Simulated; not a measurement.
# O_i (4-fold void) in LiTaO3 (R3c), charge 0, part 2 of 2

One charge state (0) of a self-interstitial in LiTaO3 (R3c), run in a cell of 80 host atoms with 1 O put in.

Plane-wave PAW DFT, PBEsol; relaxation and single points of a defect supercell.

So far: Starting point; Relaxing the atoms, PBEsol.

**2. Relaxing the atoms, PBEsol (continued)**

Level of this step: plane-wave PAW DFT, PBEsol; relaxation of all atoms of a defect supercell.

Relaxation path:

| step | energy less that of the first step (eV) | largest force component (eV/Å) |
| --- | --- | --- |
| 1 | 0.0000 | 5.3796 |
| 2 | -2.9570 | 1.3387 |
| 3 | -3.4049 | 0.5568 |
| 4 | -3.4677 | 0.2440 |
| 5 | -3.5116 | 0.1468 |
| 6 | -3.5238 | 0.2840 |
| 7 | -3.5288 | 0.0330 |
| 8 | -3.5288 | 0.0332 |
| 9 | -3.5301 | 0.0157 |

The atoms that moved most (Å, from the sites as typed, ahead of the random displacement, the mean shift of all atoms taken out):

| atom | dx | dy | dz | length |
| --- | --- | --- | --- | --- |
| O81 | -0.436 | -0.059 | 0.011 | 0.440 |
| O10 | 0.101 | -0.153 | -0.148 | 0.236 |
| O5 | 0.088 | 0.160 | -0.148 | 0.236 |
| O9 | -0.179 | -0.009 | -0.153 | 0.235 |
| O48 | 0.131 | -0.025 | 0.024 | 0.136 |
| O16 | -0.080 | -0.094 | 0.023 | 0.125 |
| O27 | -0.032 | 0.118 | 0.021 | 0.124 |
| Ta4 | 0.003 | 0.001 | 0.107 | 0.107 |

The largest force component ends at 0.0157 eV/Å, within the tolerance of 0.02 eV/Å. The energy fell by 3.53 eV, counted from the randomly displaced start.

Neighbours of O81 at the end:

| atom | distance (Å) |
| --- | --- |
| Li2 | 1.901 |
| Ta4 | 1.999 |
| O10 | 2.244 |
| O5 | 2.250 |
| O9 | 2.254 |
| O16 | 2.366 |
| O27 | 2.369 |
| O48 | 2.369 |

**3. Single point on the relaxed structure**

Defect states can disperse in a cell of this size, so the energy is taken again at a 2×2×2 shifted mesh, on the relaxed structure. This run also reports how far each state near the gap is spread, and the spin density at the nuclei.

The sampling is now a 2×2×2 shifted mesh.

q0_M2.point/input.yaml

```yaml
crystal:
  checkpoint: "../q0_M2.relax.run"
  host: checkpoint
basis:
  ecutwfc: 420
  xc_grid: 2
hamiltonian:
  xc: pbesol
kpoints:
  mp_grid: { grid: [2, 2, 2], shift: [0.5, 0.5, 0.5] }
magnetization:
  spin_polarized: true
  initial_magnetization: 2
  spin_locking: { lock_magnetization: hard }
scf:
  occupations: { method: fermi_dirac, width: 0.01 }
  max_iter: 60
output:
  forces: true
  eigenvalues: true
  charged_corrections:
    epsilon: [5.06, 5.06, 5.17]
    static_epsilon: [42.66, 42.66, 37.55]
    defect_position: [0.37181, 0.285581, 0.319469]
  eigenstates: { localisation: true }
  populations: true
  efg: {}
  band_densities: [{ bands: [v1, v1] }, { bands: [c1, c1] }]
  write_density: true
  write_potential: true
  volumetric_format: npy
  elf: true
checkpoint:
  read: "../q0_M2.relax.run"
  write: "../q0_M2.point.run"
  compress: false
  write_wavefunctions: false
  write_every: 100000
```

On the command line:

```console
> dft run input.yaml --threads 4 --pin off --max-ram 14131MiB --backend cpu --events-out ev --progress --plain --runs-dir out
```

Numbers of over 12 decimals in the logs are rounded to 6 here.

The log of the run:

```text
[...]
crystal.checkpoint: the structure is that of <dir>, a `relax` run, at its step 9: its result, under pbesol at a charge of 0 e; 81 atoms read, 0 with a starting moment; crystal.structure_sha256 for this input is
Ta: output.efg is read without spin–orbit coupling, which moves field gradients at and beside such atoms by some per cent and up to a factor of two; PAW files take it under magnetization.noncollinear and magnetization.spin_orbit
[...]
Crystal: 81 atoms, lattice volume = 840.170 Å³
Basis set: ecut = 420 eV, 16399 PW (Γ), exchange–correlation on 150×150×150 points (8 copies of the dense FFT grid, shifted against one another)
Bands: 357, of which v1, the nominal top of the filled ones, is band 275 counted from 1 (274 counted from 0)
Symmetry: 1 space group operations
[...]
k-points: 4 of 8 (time reversal used)
[...]
Stability of the state it starts from, as read at its close in the collinear treatment: not read negative (Ritz values of 1 − χ₀K, real part plus size of imaginary part, from 0.97 to 1.0, by its mixing steps under no symmetry); [...]
Starting moments: Σ|m| = 2 μB on 81 of 81 sites; this step starts from the density that it was given
[...]
iter 1 solved again at ethr=5.77e-7 eV; its pass at ethr=3.10e-3 eV (dr2=3.17e-3 eV) is discarded
[...]
SCF iter   7: F=-187725.782699 eV  HF=-187725.782699 eV  |F-HF|=8.67e-9  |Δ(HF+E_count)|=   1.32e-8  Δρ=1.75e-6 (↑1.68e-6 ↓1.75e-6)  dr2=9.05e-8  dr2_m=4.24e-9  M=2.000 μB ∫|m|=2.222 μB  ethr=1.82e-11  ⟨swp⟩=6.0  Hψ=15668  notcnv=0
SCF 1 converged in 7 iterations: F = -187725.782699 eV  dr2 = 9.05e-8
[...]
SCF converged after 7 iterations
[...]
Magnetization: 2.0000 μB (276.0000 up, 274.0000 down)
Absolute magnetization: 2.2232 μB (∫|ρ↑−ρ↓|, with the PAW one-centre terms)
[...]
Per-site moments (μB) at R_I (Å): [(1.1381775363077749e-5, 0.845108), (-0.00222227, 0.783960), (-6.739428102623871e-5, 0.785917), [... 78 left out ...]
Free energy (F): -187725.782699 eV
[...]
Internal energy: -187725.782699 eV  (E = F + TS)
E sigma→0 (E₀):  -187725.782699 eV
Fermi energy:    8.737521 (↑ 9.889057, ↓ 8.737521) eV
[...]
--- Forces (eV/Å), atoms counted from 1 ---
  atom   1  Li     0.00073920     0.00228629     0.00581901
  atom   2  Li     0.00039948     0.00038261     0.02509557
  [... 1 atom left out ...]
  atom   4  Ta     0.00871085     0.00581327    -0.08820376
  atom   5  O      0.00935719    -0.00176793     0.01316633
  [... 3 atoms left out ...]
  atom   9  O      0.00061469     0.01867219     0.02109397
  atom  10  O     -0.00294039    -0.00532335     0.00791805
  [... 5 atoms left out ...]
  atom  16  O      0.00435279    -0.01072179     0.04377758
  [... 10 atoms left out ...]
  atom  27  O     -0.00658327     0.00433221     0.04402454
  [... 13 atoms left out ...]
  atom  41  Li    -0.00204029    -0.00440488     0.01162590
  [... 6 atoms left out ...]
  atom  48  O      0.00708863     0.00069068     0.03818782
  [... 32 atoms left out ...]
  atom  81  O      0.00101576     0.00367469    -0.05567775
  max |Σ_I F_I| component: 1.48e-4 eV/Å
--- PAW observables at the nuclei: V_zz in 10²¹ V/m², potentials from the cell's mean, atoms counted from 1 ---
  [... 2 lines on atoms farther from the defect left out ...]
  atom   2  Li V_zz =    -0.080376   η = 0.0150   by run symmetry: allowed
            electrostatic potential = -173.835336 V   contact ρ = 92.936560 e/Å³   contact ρ_s (e/Å³): all electrons -0.015772, valence -0.015880
  [... 2 lines on atoms farther from the defect left out ...]
  atom   4  Ta V_zz =   -12.664971   η = 0.0295   by run symmetry: allowed
[...]
atom   5  O  V_zz =    +1.725917   η = 0.7644   by run symmetry: allowed
[...]
atom   9  O  V_zz =    +1.727029   η = 0.6928   by run symmetry: allowed
[...]
atom  10  O  V_zz =    +1.682296   η = 0.9070   by run symmetry: allowed
[...]
atom  16  O  V_zz =    +1.716479   η = 0.4508   by run symmetry: allowed
[...]
atom  27  O  V_zz =    +1.717415   η = 0.4439   by run symmetry: allowed
[...]
atom  41  Li V_zz =    +0.063951   η = 0.9146   by run symmetry: allowed
[...]
atom  48  O  V_zz =    +1.701485   η = 0.4324   by run symmetry: allowed
[...]
atom  81  O  V_zz =   -11.927856   η = 0.0059   by run symmetry: allowed
[...]
--- Band table (eV; the first three rows and the last of 8) ---
[...]
[... further k-points left out ...]
--- Löwdin populations: 81 sites ---
  site symbol       q [e]    m [muB]
     0     Li      2.2812    -0.0002
     1     Li      2.2939    -0.0040
  [... 1 atom left out ...]
     3     Ta     11.3179    -0.0688
     4      O      6.7105     0.1963
  [... 3 atoms left out ...]
     8      O      6.7114     0.1924
     9      O      6.7085     0.2034
  [... 5 atoms left out ...]
    15      O      6.6803     0.0769
  [... 10 atoms left out ...]
    26      O      6.6809     0.0763
  [... 13 atoms left out ...]
    40     Li      2.2837    -0.0011
  [... 6 atoms left out ...]
    47      O      6.6804     0.0753
  [... 32 atoms left out ...]
    80      O      6.3005     1.2026
  spilling = 0.005279 (of n_electrons = 550.000000)
--- Band densities, each state counted as filled ---
  window                                       electrons  max residual (eV)  cut levels
  bands: [v1, v1]                    1.000000 + 1.000000             4.7e-5           0
  bands: [c1, c1]                    1.000000 + 1.000000             4.8e-5           0
```

The job ended after 4.2 min (4 threads of Arm Neoverse V1, shared host; peak memory 5.9 GiB; 16 min of CPU time).

In the SCF lines HF is the Harris–Foulkes energy and dr2 the Hartree energy of the density residual, in eV; the loop may stop once dr2 is under the threshold and the program's other checks hold. Hψ counts applications of the Hamiltonian.

Under PBEsol at a 2×2×2 shifted mesh the largest force component on this structure is 0.13 eV/Å, so it isn't at rest in these settings.

From eigenstates.tsv, first k-point; energies on the run's zero. The participation number counts the atoms that a state is spread over, of 81; bands count from 0.

| spin | band | energy (eV) | occupation | participation | largest share on | share |
| --- | --- | --- | --- | --- | --- | --- |
| down | 268 | 7.598 | 1.00 | 44.8 | O39 | 0.04 |
| down | 269 | 7.606 | 1.00 | 39.3 | O79 | 0.06 |
| down | 270 | 7.640 | 1.00 | 35.4 | O47 | 0.05 |
| down | 271 | 7.736 | 1.00 | 44.7 | O79 | 0.03 |
| down | 272 | 7.758 | 1.00 | 41.7 | O18 | 0.04 |
| down | 273 | 8.154 | 1.00 | 10.4 | O81 | 0.18 |
| down | 274 | 9.266 | 0.00 | 3.3 | O81 | 0.52 |
| down | 275 | 9.281 | 0.00 | 3.2 | O81 | 0.52 |
| down | 276 | 11.788 | 0.00 | 31.1 | Ta14 | 0.05 |
| down | 277 | 11.797 | 0.00 | 29.0 | Ta44 | 0.06 |
| down | 278 | 11.838 | 0.00 | 32.5 | Ta4 | 0.06 |
| up | 270 | 7.624 | 1.00 | 34.0 | O47 | 0.06 |
| up | 271 | 7.712 | 1.00 | 43.2 | O79 | 0.04 |
| up | 272 | 7.723 | 1.00 | 38.9 | O18 | 0.05 |
| up | 273 | 7.741 | 1.00 | 18.2 | O81 | 0.11 |
| up | 274 | 7.992 | 1.00 | 11.6 | O81 | 0.22 |
| up | 275 | 8.006 | 1.00 | 11.7 | O81 | 0.22 |
| up | 276 | 11.785 | 0.00 | 30.7 | Ta14 | 0.05 |
| up | 277 | 11.793 | 0.00 | 29.4 | Ta44 | 0.06 |
| up | 278 | 11.836 | 0.00 | 32.0 | Ta4 | 0.07 |
| up | 279 | 11.848 | 0.00 | 31.3 | Ta4 | 0.07 |
| up | 280 | 11.881 | 0.00 | 30.3 | Ta3 | 0.07 |

Under PBEsol at the first k-point of a 2×2×2 shifted mesh, the highest filled state is spin down, spread over 10 of 81 atoms, and the lowest empty one, 1.11 eV above it, is spin down, spread over 3 of 81 atoms.

Valence electrons by atom (Löwdin), nearest atoms first, with the excess over far atoms of the same element, which can also hold differences between inequivalent host sites (the log counts sites from 0):

| atom | distance from the centre (Å) | electrons | excess |
| --- | --- | --- | --- |
| O81 | 0.44 | 6.300 | -0.433 |
| Li2 | 1.96 | 2.294 | 0.013 |
| O48 | 2.00 | 6.680 | -0.053 |
| Ta4 | 2.04 | 11.318 | -0.017 |
| O5 | 2.10 | 6.711 | -0.023 |
| O10 | 2.10 | 6.708 | -0.025 |
| O27 | 2.56 | 6.681 | -0.052 |
| O9 | 2.63 | 6.711 | -0.022 |

The largest moments in the atoms' spheres: O81 1.04, O10 0.18, O5 0.17, O9 0.17, O16 0.07, O27 0.07 μB.

Isotropic hyperfine couplings from the contact spin densities (Fermi contact term with core polarisation, no dipolar part), the largest:

| atom | isotope | distance from the centre (Å) | contact spin density (e/Å³) | A (MHz) |
| --- | --- | --- | --- | --- |
| Ta4 | 181Ta | 2.04 | -1.35 | -54.1 |
| O81 | 17O | 0.44 | 0.323 | -14.5 |
| O27 | 17O | 2.56 | 0.176 | -7.9 |
| O16 | 17O | 2.63 | 0.175 | -7.8 |
| O48 | 17O | 2.00 | 0.169 | -7.6 |
| Ta13 | 181Ta | 2.99 | -0.157 | -6.3 |
| Ta23 | 181Ta | 2.68 | -0.156 | -6.3 |
| Ta43 | 181Ta | 3.43 | -0.154 | -6.2 |
| O10 | 17O | 2.10 | 0.134 | -6.0 |
| O5 | 17O | 2.10 | 0.129 | -5.8 |

Spin density in the ac plane at fractional y = 0.286, through the centre, with atoms of Ta and O within 0.45 Å of it.

Ten even steps from '_' (0.0 e/Å³) to '@' (1.1 e/Å³), each cell a mean:
```
______________________________________________________________
______________________________________________________________
______________________________________________________________
______________________________________________________________
______________________________________________________________
______________________________________________________________
______________________________________________________________
______________________________________________________________
______________________________________________________________
______________________________________________________________
______________________________________________________________
______________________________________________________________
______________________________________________________________
__________________..__________________________________________
________________..++++..______________________________________
__________________--@@%%::____________________________________
____________________::**==..__________________________________
________________________..____________________________________
______________________________________________________________
______________________________________________________________
__________________________::..________________________________
__________________________..::________________________________
__________________________..::..______________________________
______________________________________________________________
```
Columns run along a (10.9 Å), rows up along c (10.9 Å). Atoms in or near the plane, at fractional coordinates: Ta at (0.25, 0.25), O at (0.44, 0.09), Ta at (0.25, 0.75), O at (0.43, 0.61), Ta at (0.75, 0.25), O at (0.93, 0.11), Ta at (0.75, 0.75), O at (0.93, 0.61), O at (0.33, 0.33).

Valence density in the ac plane at fractional y = 0.286, through the centre, with atoms of Ta and O within 0.45 Å of it. It is the smooth field of the valence electrons, not physical close to the nuclei.

Values in e/Å³, 13 rows by 16 columns, each cell a mean:
```
0.1 0.1 0.1 0.1 0.1 0.1 0.1 0.1 0.1 0.1 0.1 0.1 0.1 0.1 0.1 0.1
0.3 0.2 0.3 0.2 0.1 0.0 0.1 0.2 0.3 0.2 0.2 0.2 0.1 0.0 0.1 0.2
0.4 0.3 1.1 2.6 1.1 0.1 0.0 0.1 0.4 0.3 1.0 2.5 1.0 0.1 0.0 0.1
0.1 0.2 0.6 3.3 3.6 0.9 0.5 0.2 0.1 0.2 0.6 3.3 3.7 0.9 0.5 0.2
0.4 0.1 0.6 0.9 1.1 0.9 3.2 3.1 0.4 0.1 0.5 0.9 1.3 0.9 3.1 3.2
0.9 0.1 0.3 0.8 0.4 0.2 0.9 2.7 0.9 0.1 0.4 1.1 0.6 0.2 0.9 2.8
0.2 0.1 0.1 0.1 0.2 0.1 0.1 0.2 0.2 0.1 0.1 0.2 0.2 0.1 0.1 0.2
0.1 0.1 0.1 0.2 0.7 0.8 0.2 0.1 0.1 0.1 0.1 0.1 0.1 0.0 0.1 0.1
0.4 0.3 0.6 1.1 1.2 3.6 1.3 0.2 0.3 0.2 0.5 0.8 0.2 0.0 0.0 0.2
0.2 0.2 0.9 3.8 3.2 1.1 0.7 0.2 0.1 0.2 0.9 3.8 2.6 0.4 0.1 0.1
0.1 0.1 0.3 1.5 2.8 1.2 1.0 0.5 0.1 0.1 0.4 1.7 2.9 1.2 1.9 1.1
0.8 0.1 0.5 1.1 0.5 0.4 2.5 4.7 0.9 0.1 0.6 1.2 0.5 0.4 2.4 4.5
0.5 0.1 0.1 0.5 0.4 0.1 0.3 1.7 1.0 0.2 0.2 0.6 0.4 0.1 0.2 0.7
```
Columns run along a (10.9 Å), rows up along c (10.9 Å). Atoms in or near the plane, at fractional coordinates: Ta at (0.25, 0.25), O at (0.44, 0.09), Ta at (0.25, 0.75), O at (0.43, 0.61), Ta at (0.75, 0.25), O at (0.93, 0.11), Ta at (0.75, 0.75), O at (0.93, 0.61), O at (0.33, 0.33).

ELF in the ac plane at fractional y = 0.286, through the centre, with atoms of Ta and O within 0.45 Å of it. It is the smooth field of the valence electrons, not physical close to the nuclei.

Ten even steps from '0' (0.01) to '9' (0.83), each cell a mean:
```
0000000122000012210000122200000
1000100000000001000000000000011
5311111000000235410111000000135
8731122100000368851112100000158
8851267630000047873147641000025
3431277684121002453148776212101
0001148777357520011016868537741
2002443687379985100233588549997
7214797422279789511578533239879
9612799851159889831489973127978
9830378873115899951158997313799
6520013442000356530014677410146
0000000011000000000000123200000
1000000256530000000100000000001
5211100389994013311111000000124
8631122269899314641112110000147
7752268746999612562147651000015
2442167575467510132148777212100
0000137768312100000116868537741
3001343577447752001343578549997
8313788522269898402688633238879
9612699962159769831489984127978
9830379985126999961158997313799
6420024675101589861014677400135
```
Columns run along a (10.9 Å), rows up along c (10.9 Å). Atoms in or near the plane, at fractional coordinates: Ta at (0.25, 0.25), O at (0.44, 0.09), Ta at (0.25, 0.75), O at (0.43, 0.61), Ta at (0.75, 0.25), O at (0.93, 0.11), Ta at (0.75, 0.75), O at (0.93, 0.61), O at (0.33, 0.33).

From the caveats of place-levels on the PBEsol run of this state at a 2×2×2 shifted mesh, each cut to its opening words:

- charge 0 (2 μB): its sublattices stand up to 0.0223 Å off the host's, which by the two runs' forces adds about +0.01 eV to its energy against the host's, and moves the band [...]
- charge 0 (2 μB): its displacements don't fall off away from the defect: farther atoms stand 0.019 Å off the host's places

**4. What came out**

```json
{"charge": "0", "total moment": "2.00 μB, locked in the input", "energy over the lowest state of this charge, uncorrected": "1.60 eV", "energy gained in the first finished relaxation of this state as set up": "3.53 eV, from the start as set up", "largest displacement from the places given at the start": "0.44 Å", "neighbours of O81": "Li 1.90, Ta 2.00, O 2.24, O 2.25, O 2.25, O 2.37, O 2.37, O 2.37 Å", "highest filled state at the first k-point": "spin down, spread over 10 of 81 atoms", "lowest empty state at the first k-point": "1.11 eV above it, spin down, spread over 3 of 81 atoms", "largest moment in an atom's sphere": "1.04 μB on O81", "largest contact hyperfine coupling": "-54 MHz (181Ta, Ta4)"}
```

At charge 0 the cell relaxes by 3.53 eV from its start (a figure that depends in part on that start) in its first finished relaxation; after the last one (PBEsol) atoms stand up to 0.44 Å from the places given at the start; at the first k-point the highest filled state is spread over 10 of 81 atoms and the lowest empty one lies 1.11 eV above it. place-levels (PBEsol) holds charge 0 at 0 μB (lowest) and 2 μB (1.60 eV over the lowest), and puts (+1/0) at 0.65 eV and (0/−1) at 2.19 eV (no change of the lowest state) above the valence top, with a gap of 3.85 eV. Another run of this charge, with another spin or start, lies 1.60 eV lower under PBEsol at a 2×2×2 shifted mesh, so this is not the ground state. The energy fell by 3.530 eV from the randomly displaced start; against the sites as typed, O81 ends farthest off, by 0.44 Å, once the mean shift is taken out. Keep in mind: PBEsol makes the gap too small and tends to spread out bound carriers; spin–orbit coupling, which can matter with heavy atoms, is left out; force components of up to 0.13 eV/Å remain in a run at the final settings.

[Logs are printed without paths, hosts, clocks, repeated set-up lines and the standing remarks that a program may print on its own settings, such as how far it seeks lower states.]

[Hosts, paths, dates, database ids (printed as entryN), source tags and the programs' standing remarks are cut or masked in the printed files.]

[A defect's name tells the site on which it was built; relaxed atoms can leave that site.]

[For some hosts the program warned that the k-mesh of the response run may be too coarse for force constants and the static dielectric constant; such warnings are not shown here.]
